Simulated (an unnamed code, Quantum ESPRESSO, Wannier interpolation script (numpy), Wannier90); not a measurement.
# GaFe3: anomalous Hall and Nernst conductivities from Wannier functions, part 4 of 4

How large a transverse current does the Berry curvature of GaFe3 drive, and how does it follow the filling?

Quantum ESPRESSO and Wannier90; PBE, plane waves, spinors with spin–orbit coupling; Wannier interpolation.

So far. Step 9 (Interpolation on dense meshes): The model follows the run's bands within 1.5 eV of the Fermi energy to 8.5 meV r.m.s. and 106 meV at worst, inside the 50 and 400 meV that were set as limits. Step 9 (Interpolation on dense meshes): On the meshes from coarse to fine the Hall conductivity along the spin axis at 300 K reads -1004, -1045 and -977 S/cm. The last step changes it by about 7 %.

## Step 10: Spin Hall conductivity by postw90

Level of this step: PBE plane-wave DFT on spinors with spin-orbit coupling, PseudoDojo norm-conserving fully relativistic potentials; Wannier interpolation, rigid bands, intrinsic parts; majority spin along the axis (Wannier90).

postw90 gives one component by its own formula, as a check of size and sign.

w.win

```
(the same file with)
berry = true
berry_task = shc
shc_method = qiao
berry_kmesh = 20 20 20
shc_alpha = 1
shc_beta = 2
shc_gamma = 3
kubo_adpt_smr = false
kubo_smr_fixed_en_width = 0.02
fermi_energy_min = 16.6816
fermi_energy_max = 18.6816
fermi_energy_step = 0.1
```

The run is started by

```
$ OMP_NUM_THREADS=1 mpirun -n 8 postw90.x w > shc.out
```

Log:

```text
[excerpt: banners, tables of k-points and intermediate centres left out]
                                    SYSTEM
                                    ------
                              Lattice Vectors (Ang)
                    a_1     0.000000   2.891594   2.891594
                    a_2     2.891594   0.000000   2.891594
                    a_3     2.891594   2.891594   0.000000
                   Unit Cell Volume:      48.35506  (Ang^3)
                        Reciprocal-Space Vectors (Ang^-1)
                    b_1    -1.086457   1.086457   1.086457
                    b_2     1.086457  -1.086457   1.086457
                    b_3     1.086457   1.086457  -1.086457
 *----------------------------------------------------------------------------*
 |   Site       Fractional Coordinate          Cartesian Coordinate (Ang)     |
 +----------------------------------------------------------------------------+
 | ga   1   0.00000   0.00000   0.00000   |    0.00000   0.00000   0.00000    |
 | fe   1   0.50000   0.50000   0.50000   |    2.89159   2.89159   2.89159    |
 | fe   2   0.75000   0.75000   0.75000   |    4.33739   4.33739   4.33739    |
 | fe   3   0.25000   0.25000   0.25000   |    1.44580   1.44580   1.44580    |
 *----------------------------------------------------------------------------*
 *-------------------------------- POSTW90 -----------------------------------*
 |  Number of Wannier Functions               :                62             |
 |  Number of electrons per state             :                 1             |
 |  Scissor shift applied to conduction bands :             0.000             |
 |  Number of valence bands                   :       not defined             |
 |  Fermi energy     :      21 steps from   16.682 to   18.682 eV             |
[... cut ...]
 | Completeness relation is fully satisfied [Eq. (B1), PRB 56, 12847 (1997)]  |
 +----------------------------------------------------------------------------+
 |                  b_k Vectors (Ang^-1) and Weights (Ang^2)                  |
 |                  ----------------------------------------                  |
 |            No.         b_k(x)      b_k(y)      b_k(z)        w_b           |
 |            ---        --------------------------------     --------        |
 +----------------------------------------------------------------------------+
 |                           b_k Directions (Ang^-1)                          |
 |                           -----------------------                          |
 |            No.           x           y           z                         |
 |            ---        --------------------------------                     |
 +----------------------------------------------------------------------------+
 Reading restart information from file w.chk :
 written on   at 20:06:29 ... done
 Reading overlaps from w.mmn in get_AA_R
 Computed and read Wannier centres different. This can happen for guiding_centres=T
 Reading spin matrices from w.spn in get_SS_R : Created
 Reading spin matrices from w.spn in get_SHC_R : Created
 Reading overlaps from w.mmn in get_SHC_R
 Properties calculated in module  b e r r y
   * Spin Hall Conductivity
     Qiao's SHC (Phys.Rev.B 98.214402)
     Fermi energy scan
 Calculation started
   k-points       wall      diff
 Interpolation grid: 20 20 20
 Using fixed smearing
       fixed smearing width    0.020 eV
 Output data files related to Spin Hall conductivity:
   * w-shc-fermiscan.dat
 All done: postw90 exiting
```

The component asked for, z:xy, has its spin off the axis of the moments.

T = 0 K, mesh [20, 20, 20]. The spin Hall conductivity, z:xy by shift of the Fermi energy, zero at the Fermi energy typed for the model:

```
shift of the Fermi energy (eV)  spin Hall conductivity, z:xy ((hbar/e) S/cm)
                        -1.000                                         -1667
                        -0.900                                          90.9
                        -0.800                                          48.7
                        -0.700                                          34.7
                        -0.600                                          -135
                        -0.500                                            69
                        -0.400                                          34.9
                        -0.300                                           285
                        -0.200                                          -116
                        -0.100                                          81.1
                         0.000                                          -230
                         0.100                                          15.6
                         0.200                                           7.5
                         0.300                                          37.6
                         0.400                                         -1003
                         0.500                                           9.1
                         0.600                                          47.4
                         0.700                                          57.1
                         0.800                                          71.7
                         0.900                                          90.7
                         1.000                                           123
```

The scan is centred on the Fermi energy typed for the model. At zero temperature and on this coarse mesh it is a rough check: at zero shift it gives -230, and the dense sum at 300 K gave 43.2 for this component, at a Fermi energy moved by -33 meV.

## Step 11: Size in conductance quanta

The volume an atom is 12.09 Å³, and its cube root, d = 2.30 Å, serves as a length scale. One conductance quantum over that length gives (e²/h)/d = 3.874×10⁻⁵ S / 2.30×10⁻⁸ cm = 1684 S/cm. The computed -977 S/cm is -0.58 of that. For a sample with a resistivity of 50 μΩ cm (σ = 2×10⁴ S/cm, a value assumed for the example) the Hall angle would be -977/20000 = -4.9 %.

## Step 12: Outcome

| Item | Value |
| --- | --- |
| state | ferromagnetic |
| anomalous Hall conductivity at 300 K (yz, zx, xy) | -691, -691, 0 S/cm |
| anomalous Nernst conductivity at 300 K | 0.36, 0.36, 0 A/(m K), in doubt |
| Wannier functions | 62, miss along the path 8.5 meV r.m.s. near the Fermi energy |

At 300 K the intrinsic Hall conductivity along the spin axis is -977 S/cm. In doubt: the Nernst value (on a common mesh the model from a second program gives 0.641 against 0.36 for one component). A shift of the Fermi energy by ±0.1 eV moves the largest component between -691 and -333 S/cm, so doping, disorder or another functional can change it much. The curvature is concentrated in small spots (up to 775 Å² on the map), which is why the sums need dense meshes. The search found 1 touching points with a Chern number within 0.2 eV of the Fermi energy; their charges sum to -1, so the list is not whole. No headline spin Hall value is taken, since the listed components don't have their spin along these moments. Only the intrinsic part is computed; wherever there are carriers, scattering adds side-jump and skew parts of either sign. The typed magnetic state was kept.

Computed beside measured (sizes) at 200 K:

```
run  computed (A/(m K))  measured  ratio
PBE              0.0339       5.2   0.01
```

Verdict: The last run gives 0.01 of the measured value, a clear miss. The computed Nernst values are in doubt, as told above, and sizes hide their signs. Measured values hold side-jump and skew-scattering parts, disorder and temperature, and differ between samples; the intrinsic part is sensitive to where the functional puts states near the Fermi energy.

[Logs and program files are shortened in this print: banners, set-up blocks, solver, clock and traceback lines can be left out without a mark of their own.]

[Logs are printed without paths, hosts, clocks, repeated set-up lines and the standing remarks that a program may print on its own settings, such as how far it seeks lower states.]

[Hosts, paths, dates, database ids (printed as entryN), source tags and the programs' standing remarks are cut or masked in the printed files.]

[Where a cell is said to come from a database of computed structures, the database is the Materials Project.]

[Lattice constants of own cells that a recipe calls measured were typed without a cited source.]

[This study's Quantum ESPRESSO runs used version 7.5.]
